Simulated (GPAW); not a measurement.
# Ti K-edge XANES of TiZnO3 (R-3), part 2 of 3

Aim: the near-edge shape at the Ti K edge of TiZnO3 (R-3), and what the core hole does to it.

GPAW 26.7.0; X-ray absorption from dipole matrix elements to empty bands, plane-wave PAW LDA.

So far. Step 2 (Ground state of the crystal): The mesh shows a gap of 3.02 eV, so the hole is first treated in a charged cell, without the excited electron. Step 3 (Spectrum without a core hole, Ti atom 3): Main maxima below 30 eV (height): 0.8 eV (0.24), 3.1 eV (0.62), 13.1 eV (1.74) and 18.5 eV (2.62). A K edge sees empty p states. The weak features of the first eV are p character mixed into the empty d bands; the main 4p edge lies above them.

## Step 4: Supercell without a hole, the energy reference

Level of this step: plane-wave PAW DFT, LDA, self-consistent field (GPAW).

The photon energy needs a difference of total energies, so the cell and mesh of the coming hole run are first run without a hole.

Contents of scf.py:

```python
import numpy as np
from ase import Atoms
from ase.parallel import parprint, paropen
from gpaw import GPAW, PW, FermiDirac, Mixer, MixerDif, setup_paths
from gpaw.test import gen
setup_paths.insert(0, '.')
gen('Ti', name='nch1s', xcname='LDA', corehole=(1, 0, 0), write_xml=True)
from gpaw.mpi import world
world.barrier()

atoms = Atoms('Zn6Ti6O18',
    cell=[[0, -2.96134515, 4.69462364],
     [0, 5.9226903, 4.69462364],
     [-7.69380039, -4.44201773, 0]],
    scaled_positions=[[0.721352, 0.360676, 0],
     [0.05468533, 0.02734267, 0.33333333],
     [0.38801867, 0.69400933, 0.66666667],
     [0.278648, 0.639324, 0],
     [0.61198133, 0.30599067, 0.33333333],
     [0.94531467, 0.97265733, 0.66666667],
     [0.291204, 0.145602, 0],
     [0.62453733, 0.81226867, 0.33333333],
     [0.95787067, 0.47893533, 0.66666667],
     [0.708796, 0.854398, 0],
     [0.04212933, 0.52106467, 0.33333333],
     [0.37546267, 0.18773133, 0.66666667],
     [0.71373067, 0.55000133, 0.88677067],
     [0.047064, 0.216668, 0.220104],
     [0.38039733, 0.88333467, 0.55343733],
     [0.08447467, 0.17925733, 0.87124267],
     [0.417808, 0.845924, 0.204576],
     [0.75114133, 0.51259067, 0.53790933],
     [0.72925867, 0.53447333, 0.24198667],
     [0.062592, 0.20114, 0.57532],
     [0.39592533, 0.86780667, 0.90865333],
     [0.91552533, 0.82074267, 0.12875733],
     [0.24885867, 0.48740933, 0.46209067],
     [0.582192, 0.154076, 0.795424],
     [0.28626933, 0.44999867, 0.11322933],
     [0.61960267, 0.11666533, 0.44656267],
     [0.952936, 0.783332, 0.779896],
     [0.27074133, 0.46552667, 0.75801333],
     [0.60407467, 0.13219333, 0.09134667],
     [0.937408, 0.79886, 0.42468]],
    pbc=True)
atoms.calc = calc = GPAW(legacy_gpaw=True, mode=PW(500), xc='LDA', setups={6: 'nch1s'},
    kpts={'size': (4, 3, 3), 'gamma': True}, occupations=FermiDirac(0.02),
    charge=0, mixer=Mixer(0.1, 5, 50), maxiter=150,
    convergence={'density': 0.0001}, txt='scf.txt')
energy = atoms.get_potential_energy() + calc.get_reference_energy()
ef = calc.get_fermi_level()
out = dict(energy=energy, fermi=ef, forces=atoms.get_forces().tolist())
parprint(f'all-electron energy {energy:.4f} eV, Fermi level {ef:.4f} eV')
ev = np.array([[calc.get_eigenvalues(k, s) for k in range(len(calc.get_ibz_k_points()))] for s in range(calc.get_number_of_spins())])
out['homo'], out['lumo'], out['counts'] = ev[ev < ef].max(), ev[ev > ef].min(), sorted(set((ev < ef).sum((0, 2)).tolist()))
out['filled'] = (ev[:, 0] < ef).sum(1).tolist()
import json
with paropen('out.json', 'w') as f:
    json.dump(out, f)
```

Run with:

```bash
OMP_NUM_THREADS=1 mpirun -n 4 gpaw python scf.py
```

Numbers of over 12 decimals in the logs are rounded to 6 here.

The log of the run:

```text
Input parameters:
  convergence: {density: 0.0001}
  kpts: {gamma: True,
         size: (4, 3, 3)}
  maxiter: 150
  mixer: {backend: pulay,
          beta: 0.1,
          method: separate,
          nmaxold: 5,
          weight: 50}
  mode: {ecut: 500.0,
         name: pw}
  occupations: {fixmagmom: False,
                name: fermi-dirac,
                width: 0.02}
  setups: {6: nch1s}

Initialize ...

[...]
4s(2) :    -0.168799     0.990650
3p(6) :    -1.425558     0.436626
4p(0) :    -0.056429     0.981035
3d(2) :    -0.164024     0.588737
*d    :     0.835976
--------------------------------

Diagonalizing with gridspacing h=0.050

state   all-electron     PAW
-------------------------------
3s:      -2.287902    -2.288205
3p:      -1.425558    -1.426242
3d:      -0.164024    -0.164519
*f:                    0.065395
-------------------------------
all-electron energy -468502.9678 eV, Fermi level 5.7798 eV
[key lines of the parts left out:]
Converged after 23 iterations.
Dipole moment: (0.000000, -0.000000, -0.000000) |e|*Ang
Free energy:   -229.517989
Fermi level: 5.77979
```

Run time: 5.7 min. Hardware: 4 MPI ranks of Arm Neoverse V2, shared host; peak memory 0.64 GiB; 23 min of CPU time.

Reference energy: -468502.968 eV with the cores included.

## Step 5: Spectrum with FCH, Ti atom 3

The holes are 5.6 Å apart. In GPAW the data set carries the hole's charge, so charge=0 means a charged cell and charge=-1 a neutral one. The excited electron is left out and a uniform background balances the charge. After the field has converged, empty bands are computed with the density fixed and the dipole matrix elements are summed.

Contents of xas.py:

```python
import numpy as np
from ase import Atoms
from ase.parallel import parprint, paropen
from gpaw import GPAW, PW, FermiDirac, Mixer, MixerDif, setup_paths
from gpaw.test import gen
setup_paths.insert(0, '.')
gen('Ti', name='fch1s', xcname='LDA', corehole=(1, 0, 1), write_xml=True)
from gpaw.mpi import world
world.barrier()

atoms = Atoms('Zn6Ti6O18',
    cell=[[0, -2.96134515, 4.69462364],
     [0, 5.9226903, 4.69462364],
     [-7.69380039, -4.44201773, 0]],
    scaled_positions=[[0.721352, 0.360676, 0],
     [0.05468533, 0.02734267, 0.33333333],
     [0.38801867, 0.69400933, 0.66666667],
     [0.278648, 0.639324, 0],
     [0.61198133, 0.30599067, 0.33333333],
     [0.94531467, 0.97265733, 0.66666667],
     [0.291204, 0.145602, 0],
     [0.62453733, 0.81226867, 0.33333333],
     [0.95787067, 0.47893533, 0.66666667],
     [0.708796, 0.854398, 0],
     [0.04212933, 0.52106467, 0.33333333],
     [0.37546267, 0.18773133, 0.66666667],
     [0.71373067, 0.55000133, 0.88677067],
     [0.047064, 0.216668, 0.220104],
     [0.38039733, 0.88333467, 0.55343733],
     [0.08447467, 0.17925733, 0.87124267],
     [0.417808, 0.845924, 0.204576],
     [0.75114133, 0.51259067, 0.53790933],
     [0.72925867, 0.53447333, 0.24198667],
     [0.062592, 0.20114, 0.57532],
     [0.39592533, 0.86780667, 0.90865333],
     [0.91552533, 0.82074267, 0.12875733],
     [0.24885867, 0.48740933, 0.46209067],
     [0.582192, 0.154076, 0.795424],
     [0.28626933, 0.44999867, 0.11322933],
     [0.61960267, 0.11666533, 0.44656267],
     [0.952936, 0.783332, 0.779896],
     [0.27074133, 0.46552667, 0.75801333],
     [0.60407467, 0.13219333, 0.09134667],
     [0.937408, 0.79886, 0.42468]],
    pbc=True)
atoms.calc = calc = GPAW(legacy_gpaw=True, mode=PW(500), xc='LDA', setups={6: 'fch1s'},
    kpts={'size': (4, 3, 3), 'gamma': True}, occupations=FermiDirac(0.02),
    charge=0, mixer=Mixer(0.1, 5, 50), maxiter=150,
    convergence={'density': 0.0001}, txt='scf.txt')
energy = atoms.get_potential_energy() + calc.get_reference_energy()
ef = calc.get_fermi_level()
out = dict(energy=energy, fermi=ef, forces=atoms.get_forces().tolist())
parprint(f'all-electron energy {energy:.4f} eV, Fermi level {ef:.4f} eV')
ev = np.array([[calc.get_eigenvalues(k, s) for k in range(len(calc.get_ibz_k_points()))] for s in range(calc.get_number_of_spins())])
out['homo'], out['lumo'], out['counts'] = ev[ev < ef].max(), ev[ev > ef].min(), sorted(set((ev < ef).sum((0, 2)).tolist()))
out['filled'] = (ev[:, 0] < ef).sum(1).tolist()

from ase.units import Ha
from gpaw.xas import dipole_matrix_elements
nb = int(calc.get_number_of_electrons() / 2) + 223
top, nb = nb, nb + 8 + nb // 12
nscf = calc.fixed_density(kpts={'size': (4, 3, 3), 'gamma': True}, nbands=nb,
    convergence={'bands': top, 'eigenstates': 1e-5}, maxiter=60, txt='nscf.txt')
cell = atoms.cell.array
ops = [cell.T @ U.T @ np.linalg.inv(cell.T) for U in nscf.wfs.kd.symmetry.op_scc]
filled = [126]  # bands filled in the ground state, by spin
E = np.arange(-6, 34, 0.1)
fwhm = np.interp(E, [4, 25], [0.94, 3.5])
Y, X, zero, highest = 0, 0, 1e9, 1e9
for spin in range(nscf.get_number_of_spins()):
    wfs = nscf.wfs
    A = dipole_matrix_elements(wfs.setups[6])
    eps = np.zeros((wfs.kd.nibzkpts, nb))
    d = np.zeros((3, A.shape[1], wfs.kd.nibzkpts, nb), complex)
    for kpt in wfs.kpt_u:
        if kpt.s == spin and 6 in kpt.P_ani:
            eps[kpt.k] = kpt.eps_n * Ha
            d[:, :, kpt.k] = (kpt.weight * wfs.nspins / 2) ** 0.5 * np.inner(A, kpt.P_ani[6])
    world.sum(eps)
    world.sum(d)
    T = np.einsum('amkn,bmkn->abkn', d, d.conj()).real
    T = sum(np.einsum('ai,ijkn,bj->abkn', R, T, R) for R in ops) / len(ops)
    empty = np.ones_like(eps, bool) & (np.arange(nb) >= filled[spin])
    zero, highest = min(zero, eps[empty].min()), min(highest, eps[:, top - 1].min())
    lines = [(eps, T, empty)] if spin == 0 else lines + [(eps, T, empty)]
for eps, T, empty in lines:
    f = np.einsum('aakn->akn', T).reshape(3, -1)
    x = eps.ravel() - zero
    w = np.interp(x, E, fwhm) / 2.35482
    g = np.exp(-0.5 * ((E[:, None] - x) / w) ** 2) / (w * (2 * np.pi) ** 0.5)
    Y = Y + (f * empty.ravel()) @ g.T
    X = X + (f * ~empty.ravel()) @ g.T
out.update(E=E.round(2).tolist(), xas=Y.tolist(), xes=X.tolist(), zero=zero, valid=highest - zero, nk=len(eps), nb=nb)
for i in range(0, len(E), 10):
    parprint(f'{E[i]:7.2f}', *(f'{v:10.3e}' for v in Y[:, i]))
import json
with paropen('out.json', 'w') as f:
    json.dump(out, f)
```

Run with:

```bash
OMP_NUM_THREADS=1 mpirun -n 4 gpaw python xas.py
```

The log of the run:

```text
Input parameters:
  convergence: {density: 0.0001}
  kpts: {gamma: True,
         size: (4, 3, 3)}
  maxiter: 150
  mixer: {backend: pulay,
          beta: 0.1,
          method: separate,
          nmaxold: 5,
          weight: 50}
  mode: {ecut: 500.0,
         name: pw}
  occupations: {fixmagmom: False,
                name: fermi-dirac,
                width: 0.02}
  setups: {6: fch1s}

Initialize ...

[... PAW data sets ...]

Reference energy: -463291.110467  # eV

Spin-paired calculation

[... convergence settings ...]
Symmetries present (total): 1
  [... symmetry matrices ...]

36 k-points: 4 x 3 x 3 Monkhorst-Pack grid + [1/8,0.000000,0.000000]
19 k-points in the irreducible part of the Brillouin zone
       k-points in crystal coordinates                weights
   0:     0.00000000    0.00000000    0.00000000          1/36
   1:     0.00000000    0.00000000    0.33333333          2/36
   2:     0.00000000    0.33333333   -0.33333333          2/36
   3:     0.00000000    0.33333333    0.00000000          2/36
   4:     0.00000000    0.33333333    0.33333333          2/36
   5:     0.25000000   -0.33333333   -0.33333333          2/36
   6:     0.25000000   -0.33333333    0.00000000          2/36
   7:     0.25000000   -0.33333333    0.33333333          2/36
   8:     0.25000000    0.00000000   -0.33333333          2/36
   9:     0.25000000    0.00000000    0.00000000          2/36
          ...
  18:     0.50000000    0.33333333    0.33333333          2/36

Wave functions: Plane wave expansion
  Cutoff energy: 500.000 eV
  Number of coefficients (min, max): 8105, 8170
  Pulay-stress correction: 0.000000 eV/Ang^3 (de/decut=0.000000)
  Using FFTW library
  Wavefunction extrapolation:
    Improved wavefunction reuse through dual PAW basis

Occupation numbers: Fermi-Dirac:
  width: 0.0200  # eV

Eigensolver
   Davidson(niter=2)

Densities:
  Coarse grid: 30*40*48 grid
  Fine grid: 60*80*96 grid
  Total Charge: 1.000000

Density mixing:
  Method: separate
  Backend: pulay
  Linear mixing parameter: 0.1
  old densities: 5
  Width of damping distribution: 1.1
  Damping of long wavelength oscillations: 50

[... Hamiltonian set-up ...]
Number of atoms: 30
Number of atomic orbitals: 204
Number of bands in calculation: 156
Number of valence electrons: 252
Bands to converge: occupied

... initialized

Initializing position-dependent things.

Density initialized from atomic densities
Creating initial wave functions:
  156 bands from LCAO basis set

              Zn          O  Ti
                   O
           O      O   Ti O

          O  Ti O     O      Zn
         O    Zn           Zn
                    Zn    O
                  O   Ti
            O           O  Ti
         O       O     O
             TiO
         O          Zn

Atomic positions and initial magnetic moments

Positions:
   0 Zn     0.000000   -0.000000    5.079714    ( 0.0000,  0.0000,  0.0000)
   1 Zn    -2.564600   -1.480673    0.385091    ( 0.0000,  0.0000,  0.0000)
   2 Zn    -5.129200   -0.000000    5.079714    ( 0.0000,  0.0000,  0.0000)
   3 Zn     0.000000    2.961345    4.309533    ( 0.0000,  0.0000,  0.0000)
   4 Zn    -2.564600   -1.480673    4.309533    ( 0.0000,  0.0000,  0.0000)
   5 Zn    -5.129200   -0.000000    9.004157    ( 0.0000,  0.0000,  0.0000)
   6 Ti     0.000000    0.000000    2.050640    ( 0.0000,  0.0000,  0.0000)
[...]
27 O     -5.832003   -1.411697    3.456501    ( 0.0000,  0.0000,  0.0000)
  28 O     -0.702803   -1.411697    3.456501    ( 0.0000,  0.0000,  0.0000)
  29 O     -3.267403    0.068976    8.151125    ( 0.0000,  0.0000,  0.0000)

Unit cell:
           periodic     x           y           z      points  spacing
  1. axis:    yes    0.000000   -2.961345    4.694624    30     0.1732
  2. axis:    yes    0.000000    5.922690    4.694624    40     0.1688
  3. axis:    yes   -7.693800   -4.442018    0.000000    48     0.1603

  Lengths:   5.550591   7.557629   8.884035
  Angles:  113.068741  74.528473  83.841402

Effective grid spacing dv^(1/3) = 0.1773

iter:   1  -296.588388
iter:   2  -273.683534   -0.17  -0.93
iter:   3  -257.157308   -0.76  -1.06
iter:   4  -250.458635   -0.44  -1.18
iter:   5  -256.463128   -1.09  -1.37
iter:   6  -263.949395   -1.57  -1.33
iter:   7  -262.865983   -1.74  -1.29
iter:   8  -265.533852   -1.37  -1.32
[...]
iter:  12  -246.463325   -2.59  -1.91
iter:  13  -246.314072   -2.64  -2.13
iter:  14  -246.222009   -2.43  -2.29
iter:  15  -246.196685c  -3.25  -2.46
iter:  16  -246.189639c  -3.74  -2.73
iter:  17  -246.188469c  -4.29  -3.11
iter:  18  -246.188154c  -4.86  -3.21
iter:  19  -246.187905c  -5.12  -3.34
iter:  20  -246.187851c  -5.56  -3.54
iter:  21  -246.187801c  -5.79  -3.73
iter:  22  -246.187795c  -6.43  -4.14c
iter:  23  -246.187793c  -6.82  -4.25c
iter:  24  -246.187792c  -7.44c -4.46c

Converged after 24 iterations.

Dipole moment: (-0.132029, -0.103468, -0.094292) |e|*Ang

Energy contributions relative to reference atoms: (reference = -463291.110467)

Kinetic:       +138.694892
Potential:     -175.746176
External:        +0.000000
XC:            -209.707349
Entropy (-ST):   -0.000000
Local:           +0.570841
SIC:             +0.000000
--------------------------
Free energy:   -246.187792
Extrapolated:  -246.187792

Showing only first 2 kpts
 Kpt  Band  Eigenvalues  Occupancy
  0   124      4.09491    2.00000
  0   125      4.10453    2.00000
  0   126      5.71623    0.00000
  0   127      5.80372    0.00000

  1   124      4.11367    2.00000
  1   125      4.16879    2.00000
  1   126      5.71861    0.00000
[...]
Fermi level: 4.78098

Gap: 1.457 eV
Transition (v -> c):
  (s=0, k=5, n=125, [0.25, -0.33, -0.33]) -> (s=0, k=12, n=126, [0.25, 0.33, 0.00])
Direct/indirect transitions are different
Direct gap: 1.472 eV
Transition at: (s=0, k=11, n=125, [0.25, 0.33, -0.33])

Forces in eV/Ang:
  0 Zn   -0.21213    0.33065    0.07463
  1 Zn   -0.18313   -0.33728   -0.11762
  2 Zn    0.39655    0.00542   -0.10400
  3 Zn   -0.03751   -0.09861   -0.17718
  4 Zn   -0.31641    0.22668   -0.17101
  5 Zn    0.35573   -0.12421   -0.18024
  6 Ti   -0.03455    0.05871   -0.56856
[...]
27 O    -0.15140   -0.07423   -0.04123
 28 O     0.17787    0.76177   -0.37692
 29 O     0.03662   -0.13609   -0.10799
Scalar-relativistic atomic LDA calculation for Ti (Titanium, Z=22)
Core hole in 1s state (1s occupation: 1.0)
600 radial gridpoints.
|------------------------------------------------|
|------------------------------------------------|
[... the atom generator's iteration count ...]

Energy contributions:
-------------------------
Kinetic:     +672.671614
XC:           -34.028348
Potential:  -1307.172598
-------------------------
Total:       -668.529332

state      eigenvalue         ekin         rmax
-----------------------------------------------
1s^1.0 :  -187.828620   240.500426        0.045
2s^2.0 :   -22.002726    43.832967        0.262
2p^6.0 :   -18.989232    43.629197        0.209
3s^2.0 :    -2.983269     9.467322        0.829
3p^6.0 :    -2.108060     8.391345        0.840
3d^2.0 :    -0.666650     5.344221        0.850
4s^2.0 :    -0.460559     1.379460        2.509
4p^0.0 :    -0.300118     0.992184        2.957
-----------------------------------------------
(units: Bohr and Hartree)

Generating PAW setup
Kinetic energy of the core from tauc = 593.006444694578
Cutoffs:
rc(s)=2.400
rc(p)=2.000
rc(d)=2.000
rc(vbar)=1.800
rc(comp)=2.300
rc(nct)=2.400

Kinetic energy of the core states: 589.941539
Charge: 1.0
Core electrons: 9.0
Valence electrons: 12.0
Pseudo-core charge: 0.000000
Shape function alpha=1.890
Pseudo-electron charge 5.350237
state    eigenvalue         norm
--------------------------------
3s(2) :    -2.983269     0.223229
4s(2) :    -0.460559     1.020774
3p(6) :    -2.108060     0.336604
4p(0) :    -0.300118     0.967107
3d(2) :    -0.666650     0.421304
*d    :     0.333350
--------------------------------

Diagonalizing with gridspacing h=0.050

state   all-electron     PAW
-------------------------------
3s:      -2.983269    -2.983558
3p:      -2.108060    -2.108705
3d:      -0.666650    -0.667242
*f:                   -0.026873
-------------------------------
all-electron energy -463537.2983 eV, Fermi level 4.7810 eV
[...]
31.00  5.847e-07  5.860e-07  4.051e-07
  32.00  6.250e-07  6.260e-07  3.700e-07
  33.00  6.303e-07  6.313e-07  3.713e-07
```

Elapsed: 16 min, on 4 MPI ranks; peak memory 1.1 GiB.

The Ti K spectrum, Ti atom 3, full core hole (charged cell) (energy from the lowest empty level; intensity scaled to a mean of 1 over the first 20 eV; polarised curves are means over the symmetry-equivalent atoms):

```
E (eV)  isotropic  ε ⊥ c  ε ∥ c
  -2.0       0.00   0.00   0.00
  -1.5       0.00   0.00   0.00
  -1.0       0.00   0.00   0.01
  -0.5       0.04   0.02   0.07
   0.0       0.11   0.07   0.20
   0.5       0.07   0.04   0.11
   1.0       0.04   0.05   0.02
   1.5       0.21   0.31   0.02
   2.0       0.47   0.67   0.05
   2.5       0.43   0.62   0.05
   3.0       0.17   0.24   0.03
   3.5       0.08   0.08   0.08
   4.0       0.16   0.14   0.19
   4.5       0.17   0.16   0.18
   5.0       0.14   0.16   0.11
   5.5       0.19   0.24   0.10
   6.0       0.23   0.28   0.12
   6.5       0.15   0.19   0.09
   7.0       0.12   0.13   0.09
   7.5       0.20   0.20   0.20
   8.0       0.33   0.30   0.40
   8.5       0.43   0.35   0.59
   9.0       0.50   0.38   0.75
   9.5       0.54   0.38   0.84
  10.0       0.54   0.37   0.88
  10.5       0.56   0.39   0.88
  11.0       0.63   0.49   0.91
  11.5       0.78   0.67   0.99
  12.0       1.04   0.97   1.17
  12.5       1.42   1.38   1.51
  13.0       1.82   1.75   1.96
  13.5       2.09   1.94   2.39
  14.0       2.17   1.91   2.70
  14.5       2.09   1.72   2.85
  15.0       1.94   1.49   2.84
  15.5       1.78   1.30   2.73
  16.0       1.68   1.21   2.61
  16.5       1.67   1.25   2.53
  17.0       1.77   1.42   2.47
  17.5       1.95   1.73   2.40
  18.0       2.20   2.16   2.29
  18.5       2.47   2.64   2.15
  19.0       2.69   3.03   1.99
  19.5       2.77   3.23   1.84
  20.0       2.68   3.16   1.70
  20.5       2.45   2.89   1.58
  21.0       2.16   2.51   1.46
  21.5       1.89   2.14   1.38
  22.0       1.67   1.85   1.33
  22.5       1.53   1.64   1.30
  23.0       1.42   1.48   1.30
  23.5       1.34   1.36   1.30
  24.0       1.27   1.25   1.30
  24.5       1.21   1.16   1.30
  25.0       1.15   1.08   1.29
  25.5       1.11   1.02   1.28
  26.0       1.08   0.98   1.27
  26.5       1.07   0.96   1.28
  27.0       1.08   0.97   1.30
  27.5       1.10   0.99   1.32
  28.0       1.14   1.04   1.34
  28.5       1.18   1.10   1.34
  29.0       1.23   1.18   1.32
  29.5       1.27   1.27   1.27
  30.0       1.32   1.37   1.21
  30.5       1.35   1.46   1.14
  31.0       1.39   1.55   1.07
  31.5       1.41   1.61   1.01
  32.0       1.43   1.65   0.98
```

Main maxima below 30 eV (height): 0.1 eV (0.11), 2.2 eV (0.50), 5.9 eV (0.23), 14.0 eV (2.17) and 19.5 eV (2.77). 

The hole costs E(hole) − E(ground) = 4965.67 eV, and the lowest empty level of the hole cell on the spectrum's mesh lies at 5.71 eV, which puts the zero at 4971.38 eV. One term is added: -22.68 eV, since the hole is spin-paired here and a spin-polarised one costs that much less in the free atom (computed apart). The photon energy is then 4948.70 eV. The tabulated edge of the element is 4966 eV. The functional and the charged cell's background leave an error in such absolute values: in the free atom LDA prices this hole 13.2 eV below PBE (computed apart), and PBE is itself good to a few eV.

(Continued in part 3 of 3.)

[Banner, clock and machine lines of the logs are left out without a mark of their own.]

[Logs are printed without paths, hosts, clocks, repeated set-up lines and the standing remarks that a program may print on its own settings, such as how far it seeks lower states.]

[Hosts, paths, dates, database ids (printed as entryN), source tags and the programs' standing remarks are cut or masked in the printed files.]

[Lists of maxima count a maximum above −3 eV only where it reaches 4 % of the highest in the window and stands out from its surroundings by 2 % of it (1.5 % where it reaches 55 %); shoulders and weaker maxima are passed over, and of the rest the first, up to two pre-edge ones and the few strongest are named.]
